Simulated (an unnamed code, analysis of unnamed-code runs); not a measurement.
**The hydrogen interstitial H_i (bond centre, by O) in Na2WO4 (Fd-3m) at charge +1**

Aim: the structure, spin and electronic states of H_i (bond centre, by O) in Na2WO4 (Fd-3m) with charge +1. The model is a cell of 56 host atoms with 1 H put in.

Program: the unnamed code. Level of theory: plane-wave PAW DFT, PBEsol; relaxation and single points of a defect supercell at fixed charge in a uniform background. Results are calculated unless marked as measured.

## Step 1: The structure

The cell holds 57 atoms: 16 Na, 8 W, 32 O and 1 H. Cell: a = 9.109 Å, b = 9.109 Å, c = 9.109 Å, α = 90.0°, β = 90.0°, γ = 90.0°. It derives from Na2WO4 (space group Fd-3m). Nearest the centre at fractional (0.443, 0.443, 0.443): H57 at 0.00 Å, O53 at 0.89 Å, W24 at 0.90 Å, O52 at 2.25 Å, O47 at 2.25 Å, O42 at 2.25 Å, Na9 at 3.03 Å, Na1 at 3.03 Å. The cell carries charge +1.

Screening for the image-charge correction: ε∞ = 2.87, ε0 = 6.09, from a response run on this crystal (DFPT, PBEsol) at that run's own cell.

The cell's shortest repeat is 9.1 Å.

## Step 2: Relaxing the atoms, PBEsol

Random displacements of about 0.05 Å break the site symmetry at the start, so that the relaxation can reach a distorted minimum if there is one. Forces are taken at the zone centre alone. The cell holds 1 electron fewer than the neutral one, with a uniform background that keeps it neutral on the whole.

qp1.relax_smeared/input.yaml

```yaml
crystal:
  lattice:
    - [9.1091061, 0.0, 0.0]
    - [0.0, 9.1091061, 0.0]
    - [0.0, 0.0, 9.1091061]
  atoms:
    - { symbol: Na, position: [0.125, 0.375, 0.375] }
    - { symbol: Na, position: [0.125, 0.875, 0.875] }
    - { symbol: Na, position: [0.625, 0.375, 0.875] }
    - { symbol: Na, position: [0.625, 0.875, 0.375] }
    - { symbol: Na, position: [0.375, 0.125, 0.375] }
    - { symbol: Na, position: [0.375, 0.625, 0.875] }
    - { symbol: Na, position: [0.875, 0.125, 0.875] }
    - { symbol: Na, position: [0.875, 0.625, 0.375] }
    - { symbol: Na, position: [0.375, 0.375, 0.125] }
    - { symbol: Na, position: [0.375, 0.875, 0.625] }
    - { symbol: Na, position: [0.875, 0.375, 0.625] }
    - { symbol: Na, position: [0.875, 0.875, 0.125] }
    - { symbol: Na, position: [0.125, 0.125, 0.125] }
    - { symbol: Na, position: [0.125, 0.625, 0.625] }
    - { symbol: Na, position: [0.625, 0.125, 0.625] }
    - { symbol: Na, position: [0.625, 0.625, 0.125] }
    - { symbol: W, position: [0.25, 0.25, 0.75] }
    - { symbol: W, position: [0.25, 0.75, 0.25] }
    - { symbol: W, position: [0.75, 0.25, 0.25] }
    - { symbol: W, position: [0.75, 0.75, 0.75] }
    - { symbol: W, position: [0.0, 0.0, 0.5] }
    - { symbol: W, position: [0.0, 0.5, 0.0] }
    - { symbol: W, position: [0.5, 0.0, 0.0] }
    - { symbol: W, position: [0.5, 0.5, 0.5] }
    - { symbol: O, position: [0.36328797, 0.13671203, 0.63671203] }
    - { symbol: O, position: [0.36328797, 0.63671203, 0.13671203] }
    - { symbol: O, position: [0.86328797, 0.13671203, 0.13671203] }
    - { symbol: O, position: [0.86328797, 0.63671203, 0.63671203] }
    - { symbol: O, position: [0.13671203, 0.36328797, 0.63671203] }
    - { symbol: O, position: [0.13671203, 0.86328797, 0.13671203] }
    - { symbol: O, position: [0.63671203, 0.36328797, 0.13671203] }
    - { symbol: O, position: [0.63671203, 0.86328797, 0.63671203] }
    - { symbol: O, position: [0.13671203, 0.13671203, 0.86328797] }
    - { symbol: O, position: [0.13671203, 0.63671203, 0.36328797] }
    - { symbol: O, position: [0.63671203, 0.13671203, 0.36328797] }
    - { symbol: O, position: [0.63671203, 0.63671203, 0.86328797] }
    - { symbol: O, position: [0.36328797, 0.36328797, 0.86328797] }
    - { symbol: O, position: [0.36328797, 0.86328797, 0.36328797] }
    - { symbol: O, position: [0.86328797, 0.36328797, 0.36328797] }
    - { symbol: O, position: [0.86328797, 0.86328797, 0.86328797] }
    - { symbol: O, position: [0.38671203, 0.11328797, 0.11328797] }
    - { symbol: O, position: [0.38671203, 0.61328797, 0.61328797] }
    - { symbol: O, position: [0.88671203, 0.11328797, 0.61328797] }
    - { symbol: O, position: [0.88671203, 0.61328797, 0.11328797] }
    - { symbol: O, position: [0.11328797, 0.38671203, 0.11328797] }
    - { symbol: O, position: [0.11328797, 0.88671203, 0.61328797] }
    - { symbol: O, position: [0.61328797, 0.38671203, 0.61328797] }
    - { symbol: O, position: [0.61328797, 0.88671203, 0.11328797] }
    - { symbol: O, position: [0.11328797, 0.11328797, 0.38671203] }
    - { symbol: O, position: [0.11328797, 0.61328797, 0.88671203] }
    - { symbol: O, position: [0.61328797, 0.11328797, 0.88671203] }
    - { symbol: O, position: [0.61328797, 0.61328797, 0.38671203] }
    - { symbol: O, position: [0.38671203, 0.38671203, 0.38671203] }
    - { symbol: O, position: [0.38671203, 0.88671203, 0.88671203] }
    - { symbol: O, position: [0.88671203, 0.38671203, 0.88671203] }
    - { symbol: O, position: [0.88671203, 0.88671203, 0.38671203] }
    - { symbol: H, position: [0.442943, 0.442943, 0.442943] }
  host:
    repeats: [1, 1, 1]
    atoms:
      - { symbol: Na, position: [0.125, 0.375, 0.375] }
      - { symbol: Na, position: [0.125, 0.875, 0.875] }
      # ... 54 more atoms of the perfect host
total_charge: 1
basis:
  ecutwfc: 420
  xc_grid: 2
hamiltonian:
  xc: pbesol
kpoints:
  mp_grid: { grid: [1, 1, 1] }
scf:
  occupations: { method: fermi_dirac, width: 0.01 }
  max_iter: 100
output:
  forces: true
  charged_corrections:
    epsilon: 2.87
    static_epsilon: 6.09
    defect_position: [0.442943, 0.442943, 0.442943]
relax:
  f_tol: 0.01
  max_steps: 80
  random_displacement: { amplitude: 0.05, seed: 2722 }
checkpoint:
  write: "../qp1.relax_smeared.run"
  compress: false
  write_wavefunctions: true
  write_every: 100000
```

Run with:

```sh
> dft run input.yaml --threads 4 --pin off --max-ram 7536MiB --backend cpu --events-out ev --progress --plain --runs-dir out
```

Numbers of over 12 decimals in the logs are rounded to 6 here.

The log of the run:

```text
[... repeated set-up lines and file paths are left out, and long positions are rounded to six places ...]
Engine: dft, aarch64-unknown-linux-gnu
Pseudopotentials: kind: paw
Pseudopotential: Na, paw, valence charge 9, recommended cutoff 420 eV (normal), Na.paw
Pseudopotential: W, paw, valence charge 14, recommended cutoff 420 eV (normal), W.paw
Pseudopotential: O, paw, valence charge 6, recommended cutoff 420 eV (normal), O.paw
Pseudopotential: H, paw, valence charge 1, recommended cutoff 420 eV (normal), H.paw
Functional definition: PBEsol
  exchange = pbesol_x
  correlation = pbesol_c
Crystal: 57 atoms, lattice volume = 755.835 Å³
Basis set: ecut = 420 eV, 14771 PW (Γ), exchange–correlation on 128×128×128 points (8 copies of the dense FFT grid, shifted against one another)
Bands: 281, of which v1, the nominal top of the filled ones, is band 224 counted from 1 (223 counted from 0)
Symmetry: 1 space group operations
k-points: 1
Non-local potential: Na, projectors of the file, l = 0: 3, l = 1: 2, l = 2: 1
Non-local potential: W, projectors of the file, l = 0: 3, l = 1: 2, l = 2: 2, l = 3: 1
Non-local potential: O, projectors of the file, l = 0: 2, l = 1: 2, l = 2: 1
Non-local potential: H, projectors of the file, l = 0: 2, l = 1: 1
PAW form: soft (Blöchl's): semilocal exchange-correlation on the pseudo side does not see the compensation charge
PAW frozen core: Na, regenerated for the run's functional, and the local potential with it (the file was generated under x = pbe(κ = 0.804, μ = 0.219515), c = pbe(β = 0.066725))
PAW frozen core: W, regenerated for the run's functional, and the local potential with it (the file was generated under x = pbe(κ = 0.804, μ = 0.219515), c = pbe(β = 0.066725))
PAW frozen core: O, regenerated for the run's functional, and the local potential with it (the file was generated under x = pbe(κ = 0.804, μ = 0.219515), c = pbe(β = 0.066725))
PAW one-centre angular grid: Na, 110 points (default); XC on 64 Gauss nodes
PAW one-centre angular grid: W, 590 points (default); XC on 64 Gauss nodes
PAW one-centre angular grid: O, 110 points (default); XC on 64 Gauss nodes
PAW one-centre angular grid: H, 110 points (default); XC on 64 Gauss nodes
Initial density: superposition of atomic densities (neutral atoms scaled as one to the charged cell's electrons: chi_scale 0, normalization atom), corrected by the library's trained network
Initial wavefunctions: pseudopotential atomic-orbital guess
Functional: x = pbesol(κ = 0.804, μ = 0.123457), c = pbesol(β = 0.046)
SCF iter   1: F=—  HF=-123653.855271 eV  |F-HF|=—  |Δ(HF+E_count)|=         —  Δρ=2.41e-2  dr2=5.87e0  ethr=1.77e-3  ⟨swp⟩=6.0  Hψ=1005  notcnv=0  defer=39
preconditioner: auto → Resta (q_TF=auto, 2.501 Å⁻¹)  ε∞=3.4  [insulator: Δε(μ)=3.697 eV  Ē_g=16.231 eV  σ=0.010 eV  W_gap=1.00  n_scr=202 (ndim 8)  ℏωp=25.3 eV  f_vac=0.050  D(μ)=0.00/eV (n_scr^D=0)  ε∞_Penn≈3.4]
SCF iter   2: F=—  HF=-123652.736200 eV  |F-HF|=—  |Δ(HF+E_count)|=    1.12e0  Δρ=1.32e-2  dr2=1.84e0  ethr=1.31e-3  ⟨swp⟩=3.0  Hψ=507  notcnv=0  defer=53
SCF iter   3: F=—  HF=-123652.421506 eV  |F-HF|=—  |Δ(HF+E_count)|=   3.15e-1  Δρ=4.94e-3  dr2=4.11e-1  ethr=4.10e-4  ⟨swp⟩=3.0  Hψ=507  notcnv=0  defer=53
SCF iter   4: F=—  HF=-123652.304890 eV  |F-HF|=—  |Δ(HF+E_count)|=   1.17e-1  Δρ=5.26e-3  dr2=2.61e-1  ethr=9.18e-5  ⟨swp⟩=6.0  Hψ=439  notcnv=0  defer=53
SCF iter   5: F=—  HF=-123652.247526 eV  |F-HF|=—  |Δ(HF+E_count)|=   5.74e-2  Δρ=1.14e-3  dr2=1.45e-2  ethr=5.83e-5  ⟨swp⟩=4.0  Hψ=514  notcnv=0  defer=51
SCF iter   6: F=—  HF=-123652.245444 eV  |F-HF|=—  |Δ(HF+E_count)|=   2.08e-3  Δρ=8.35e-4  dr2=5.23e-3  ethr=3.23e-6  ⟨swp⟩=3.0  Hψ=437  notcnv=0  defer=51
SCF iter   7: F=—  HF=-123652.244834 eV  |F-HF|=—  |Δ(HF+E_count)|=   6.10e-4  Δρ=2.68e-4  dr2=4.38e-4  ethr=1.17e-6  ⟨swp⟩=2.0  Hψ=412  notcnv=0  defer=51
SCF iter   8: F=—  HF=-123652.253040 eV  |F-HF|=—  |Δ(HF+E_count)|=   8.21e-3  Δρ=1.24e-4  dr2=1.12e-4  ethr=9.78e-8  ⟨swp⟩=2.0  Hψ=508  notcnv=0  defer=51
SCF iter   9: F=—  HF=-123652.253056 eV  |F-HF|=—  |Δ(HF+E_count)|=   1.69e-5  Δρ=4.80e-5  dr2=1.73e-5  ethr=2.49e-8  ⟨swp⟩=2.0  Hψ=406  notcnv=0  defer=51
SCF iter  10: F=—  HF=-123652.253064 eV  |F-HF|=—  |Δ(HF+E_count)|=   7.97e-6  Δρ=2.00e-5  dr2=2.65e-6  ethr=3.86e-9  ⟨swp⟩=2.0  Hψ=357  notcnv=0  defer=51
SCF iter  11: F=—  HF=-123652.253067 eV  |F-HF|=—  |Δ(HF+E_count)|=   2.24e-6  Δρ=1.79e-5  dr2=2.64e-6  ethr=5.58e-10  ⟨swp⟩=4.0  Hψ=775  notcnv=0
SCF iter  12: F=-123652.253067 eV  HF=-123652.253066 eV  |F-HF|=5.30e-8  |Δ(HF+E_count)|=   1.82e-7  Δρ=4.30e-6  dr2=1.60e-7  ethr=5.58e-10  ⟨swp⟩=2.0  Hψ=774  notcnv=0
SCF 1 converged in 12 iterations: F = -123652.253067 eV  dr2 = 1.60e-7
  greatest PAW one-centre occupation: 1.000 electrons in one spin orbital (limit 2), on the W atom at site 20 (counted from 0), in its partial waves of l = 0
relax step   1: F+E_penalty+E_count = -123652.25306655 eV  Δ(F+E_penalty+E_count) = +0.000e0 eV  max|allowed force component| = 5.041e1 eV/Å  Δτ_max = 0.0000 Å  (12 SCF iters, dr2 threshold 2.50e-6 eV, accepted)
[... the SCF cycles and remarks between the steps are left out from here to the last step ...]
relax step   2: F+E_penalty+E_count = -123667.16263381 eV  Δ(F+E_penalty+E_count) = -1.491e1 eV  max|allowed force component| = 8.330e0 eV/Å  Δτ_max = 0.1937 Å  (8 SCF iters, dr2 threshold 1.00e-4 eV, accepted)
relax step   3: F+E_penalty+E_count = -123669.62552704 eV  Δ(F+E_penalty+E_count) = -2.463e0 eV  max|allowed force component| = 3.761e0 eV/Å  Δτ_max = 0.1916 Å  (7 SCF iters, dr2 threshold 1.00e-4 eV, accepted)
relax step   4: F+E_penalty+E_count = -123670.67940667 eV  Δ(F+E_penalty+E_count) = -1.054e0 eV  max|allowed force component| = 2.266e0 eV/Å  Δτ_max = 0.1948 Å  (7 SCF iters, dr2 threshold 1.00e-4 eV, accepted)
relax step   5: F+E_penalty+E_count = -123671.14615726 eV  Δ(F+E_penalty+E_count) = -4.668e-1 eV  max|allowed force component| = 3.042e0 eV/Å  Δτ_max = 0.2000 Å  (6 SCF iters, dr2 threshold 1.00e-4 eV, accepted)
relax step   6: F+E_penalty+E_count = -123671.77806983 eV  Δ(F+E_penalty+E_count) = -6.319e-1 eV  max|allowed force component| = 2.999e0 eV/Å  Δτ_max = 0.1949 Å  (6 SCF iters, dr2 threshold 1.00e-4 eV, accepted)
relax step   7: F+E_penalty+E_count = -123672.72118583 eV  Δ(F+E_penalty+E_count) = -9.431e-1 eV  max|allowed force component| = 3.845e0 eV/Å  Δτ_max = 0.1951 Å  (7 SCF iters, dr2 threshold 1.00e-4 eV, accepted)
relax step   8: F+E_penalty+E_count = -123673.85646031 eV  Δ(F+E_penalty+E_count) = -1.135e0 eV  max|allowed force component| = 4.105e0 eV/Å  Δτ_max = 0.1962 Å  (6 SCF iters, dr2 threshold 1.00e-4 eV, accepted)
relax step   9: F+E_penalty+E_count = -123674.59201288 eV  Δ(F+E_penalty+E_count) = -7.356e-1 eV  max|allowed force component| = 2.183e0 eV/Å  Δτ_max = 0.1948 Å  (6 SCF iters, dr2 threshold 1.00e-4 eV, accepted)
relax step  10: F+E_penalty+E_count = -123675.00927355 eV  Δ(F+E_penalty+E_count) = -4.173e-1 eV  max|allowed force component| = 1.762e0 eV/Å  Δτ_max = 0.1947 Å  (7 SCF iters, dr2 threshold 1.00e-4 eV, accepted)
relax step  11: F+E_penalty+E_count = -123675.15300272 eV  Δ(F+E_penalty+E_count) = -1.437e-1 eV  max|allowed force component| = 9.874e-1 eV/Å  Δτ_max = 0.2000 Å  (6 SCF iters, dr2 threshold 1.00e-4 eV, accepted)
relax step  12: F+E_penalty+E_count = -123675.28186971 eV  Δ(F+E_penalty+E_count) = -1.289e-1 eV  max|allowed force component| = 2.012e-1 eV/Å  Δτ_max = 0.1905 Å  (6 SCF iters, dr2 threshold 1.00e-4 eV, accepted)
relax step  13: F+E_penalty+E_count = -123675.29775506 eV  Δ(F+E_penalty+E_count) = -1.589e-2 eV  max|allowed force component| = 1.561e-1 eV/Å  Δτ_max = 0.0726 Å  (8 SCF iters, dr2 threshold 2.53e-6 eV, accepted)
relax step  14: F+E_penalty+E_count = -123675.30287907 eV  Δ(F+E_penalty+E_count) = -5.124e-3 eV  max|allowed force component| = 5.262e-2 eV/Å  Δτ_max = 0.0440 Å  (7 SCF iters, dr2 threshold 1.52e-6 eV, accepted)
relax step  15: F+E_penalty+E_count = -123675.30427174 eV  Δ(F+E_penalty+E_count) = -1.393e-3 eV  max|allowed force component| = 3.172e-2 eV/Å  Δτ_max = 0.0169 Å  (7 SCF iters, dr2 threshold 3.15e-7 eV, accepted)
relax step  16: F+E_penalty+E_count = -123675.30449475 eV  Δ(F+E_penalty+E_count) = -2.230e-4 eV  max|allowed force component| = 9.127e-3 eV/Å  Δτ_max = 0.0043 Å  (6 SCF iters, dr2 threshold 1.14e-7 eV, accepted)
iter 1 solved again at ethr=2.42e-10 eV; its pass at ethr=3.10e-3 eV (dr2=1.09e-6 eV) is discarded
SCF iter   1: F=—  HF=-123675.301831 eV  |F-HF|=—  |Δ(HF+E_count)|=         —  Δρ=1.80e-5  dr2=1.11e-6  ethr=2.42e-10  ⟨swp⟩=3.0  Hψ=930  notcnv=0  defer=52
SCF iter   2: F=—  HF=-123675.304495 eV  |F-HF|=—  |Δ(HF+E_count)|=   2.66e-3  Δρ=1.05e-5  dr2=5.00e-7  ethr=2.42e-10  ⟨swp⟩=3.0  Hψ=620  notcnv=0  defer=52
SCF iter   3: F=—  HF=-123675.304495 eV  |F-HF|=—  |Δ(HF+E_count)|=   7.17e-8  Δρ=5.36e-6  dr2=1.04e-7  ethr=1.12e-10  ⟨swp⟩=2.0  Hψ=352  notcnv=0  defer=52
SCF iter   4: F=-123675.304495 eV  HF=-123675.304495 eV  |F-HF|=7.10e-8  |Δ(HF+E_count)|=   5.77e-8  Δρ=4.12e-6  dr2=6.35e-8  ethr=2.23e-11  ⟨swp⟩=3.0  Hψ=716  notcnv=0
SCF 17 converged in 4 iterations: F = -123675.304495 eV  dr2 = 6.35e-8
relax step  17: F+E_penalty+E_count = -123675.30449476 eV  Δ(F+E_penalty+E_count) = -1.103e-8 eV  max|allowed force component| = 9.121e-3 eV/Å  Δτ_max = 0.0000 Å  (4 SCF iters, accepted)
NSCF: frozen V_eff on 1 k-points
the band table was solved once a step of the walk had ended and its energy, with any forces and stress, was formed, with the checks that follow a solve (1027 applications of the Hamiltonian). They found nothing against the state; [...]
SCF converged after 4 iterations
Free energy (F): -123675.304495 eV
Harris-Foulkes:  -123675.304495 eV  (|F-HF|=7.10e-8)
Internal energy: -123675.304495 eV  (E = F + TS)
E sigma→0 (E₀):  -123675.304495 eV
Fermi energy:    6.582002 eV
--- Per-component energies (eV) ---
  E_band       = -5806.353683
  E_kinetic    = 11098.922916
  E_local      = -40192.335362  (includes V_loc(G=0)·N_el)
  E_nonlocal   = 3421.103422
  E_hartree    = 14153.865090
  E_xc         = -5051.824393
  E_vxc        = -5671.693882  (∫ρ·V_xc dr)
  E_paw        = -76411.026469  (= ΣΔE_a)
  E_vpaw       = -2770.151791  (= ΣTr[D̂ρ^β])
  E_aug_tail   = 0.077693  (compensation charges beyond the density's cutoff)
  E_ewald      = -30697.866042
  E_core_change = 3.778651  (= ΣΔE_core)
  E_smearing   = -0.000000  (= −TS)
  E_closure    = -0.000000  (closes the sum)
  E_deformation_potential = 14.278557  (in the stress; not in F)
  Σ components = -123675.304495   (vs F -123675.304495, Δ=0.00e0)
--- Forces (eV/Å), atoms counted from 1 ---
  atom   1  Na    -0.00157818    -0.00062418    -0.00056826
  atom   2  Na     0.00040994    -0.00010487    -0.00022156
  [... 2 atoms left out ...]
  atom   5  Na     0.00009383     0.00051728    -0.00064051
  [... 3 atoms left out ...]
  atom   9  Na    -0.00233981     0.00033747     0.00139189
  [... 14 atoms left out ...]
  atom  24  W      0.00308261     0.00394580     0.00360005
  [... 4 atoms left out ...]
  atom  29  O      0.00072024     0.00053055    -0.00174994
  [... 12 atoms left out ...]
  atom  42  O     -0.00208876     0.00189646     0.00163972
  [... 4 atoms left out ...]
  atom  47  O     -0.00034078    -0.00057950    -0.00043710
  [... 4 atoms left out ...]
  atom  52  O     -0.00021166    -0.00108315     0.00152160
  atom  53  O     -0.00761345    -0.00519753     0.00421646
  [... 3 atoms left out ...]
  atom  57  H      0.00912181     0.00328376    -0.00457086
  max |Σ_I F_I| component: 7.59e-5 eV/Å
--- Charged-cell corrections in eV (Makov–Payne, q = +1.000 e, ε = 6.090) ---
  F (periodic)     = -123675.304495  (uncorrected; the corrections below are reported, never added to it)
  E_corr1          = +0.368242  (monopole, q²α_M/2εL)
  F Makov-Payne    = -123674.936252  (F + E_corr1; no measured alignment; for a localised charge, not one spread in a band: unchecked)
  no potential alignment in this run, which stands beside a crystal: run the host's input off dft write-host-input, and read the two finished runs by dft place-levels (neither reads a slab, a wire or a sheet, whose cell leaves a vacuum)
--- Band table (eV) ---
  k-point 0: bands = ["-69.1517", "-68.6629", "-68.3910", "-68.3661", [... 273 left out ...] "14.4344", "14.4992", "14.5142", "14.5354"]
--- Relaxed structure (17 steps of the walk, 17 accepted, 0 SCFs on fresh bases) ---
  F+E_penalty+E_count = -123675.30449476 eV   max|allowed force component| = 9.121e-3 eV/Å
  atoms:
    - { symbol: Na, position: [0.120534, 0.371733, 0.373946] }
    - { symbol: Na, position: [0.123864, 0.875942, 0.878151] }
    [... 2 atoms left out ...]
    - { symbol: Na, position: [0.371846, 0.112755, 0.374919] }
    [... 3 atoms left out ...]
    - { symbol: Na, position: [0.349251, 0.373921, 0.097407] }
    [... 14 atoms left out ...]
    - { symbol: W, position: [0.509160, 0.505886, 0.507257] }
    [... 4 atoms left out ...]
    - { symbol: O, position: [0.140020, 0.365870, 0.630067] }
    [... 12 atoms left out ...]
    - { symbol: O, position: [0.386468, 0.611106, 0.613567] }
    [... 4 atoms left out ...]
    - { symbol: O, position: [0.618347, 0.394455, 0.621547] }
    [... 4 atoms left out ...]
    - { symbol: O, position: [0.623746, 0.620806, 0.403055] }
    - { symbol: O, position: [0.415495, 0.384942, 0.366977] }
    [... 3 atoms left out ...]
    - { symbol: H, position: [0.496355, 0.372946, 0.284501] }
```

It took 59 s on 4 threads of Arm Neoverse V2, shared host; peak memory 1.1 GiB.

Step by step:

```tsv
step	energy less that of the first step (eV)	largest force component (eV/Å)
1	0.0000	50.4068
2	-14.9096	8.3304
3	-17.3725	3.7612
4	-18.4263	2.2661
5	-18.8931	3.0422
6	-19.5250	2.9988
7	-20.4681	3.8453
8	-21.6034	4.1050
9	-22.3389	2.1829
10	-22.7562	1.7619
11	-22.8999	0.9874
12	-23.0288	0.2012
13	-23.0447	0.1561
14	-23.0498	0.0526
15	-23.0512	0.0317
16	-23.0514	0.0091
17	-23.0514	0.0091
```

The atoms that moved most (Å, from the sites as typed, ahead of the random displacement, the mean shift of all atoms taken out):

```tsv
atom	dx	dy	dz	length
H57	0.481	-0.633	-1.450	1.654
Na9	-0.240	-0.005	-0.258	0.353
O31	-0.221	0.014	0.270	0.349
O53	0.256	-0.011	-0.187	0.317
O52	0.089	0.073	0.142	0.183
O35	0.038	-0.023	0.119	0.127
W24	0.078	0.058	0.059	0.114
Na5	-0.035	-0.107	-0.008	0.113
```

The largest force component ends at 0.0091 eV/Å, within the tolerance of 0.01 eV/Å. The energy fell by 23.05 eV, counted from the randomly displaced start.

Neighbours of H57 at the end:

```tsv
atom	distance (Å)
O53	1.058
O31	1.510
Na9	2.168
W24	2.366
W19	2.560
O35	2.686
Na5	2.754
O52	2.759
```

(Continued in part 2 of 2.)

[Logs are printed without paths, hosts, clocks, repeated set-up lines and the standing remarks that a program may print on its own settings, such as how far it seeks lower states.]

[Hosts, paths, dates, database ids (printed as entryN), source tags and the programs' standing remarks are cut or masked in the printed files.]

[A defect's name tells the site on which it was built; relaxed atoms can leave that site.]

[For some hosts the program warned that the k-mesh of the response run may be too coarse for force constants and the static dielectric constant; such warnings are not shown here.]
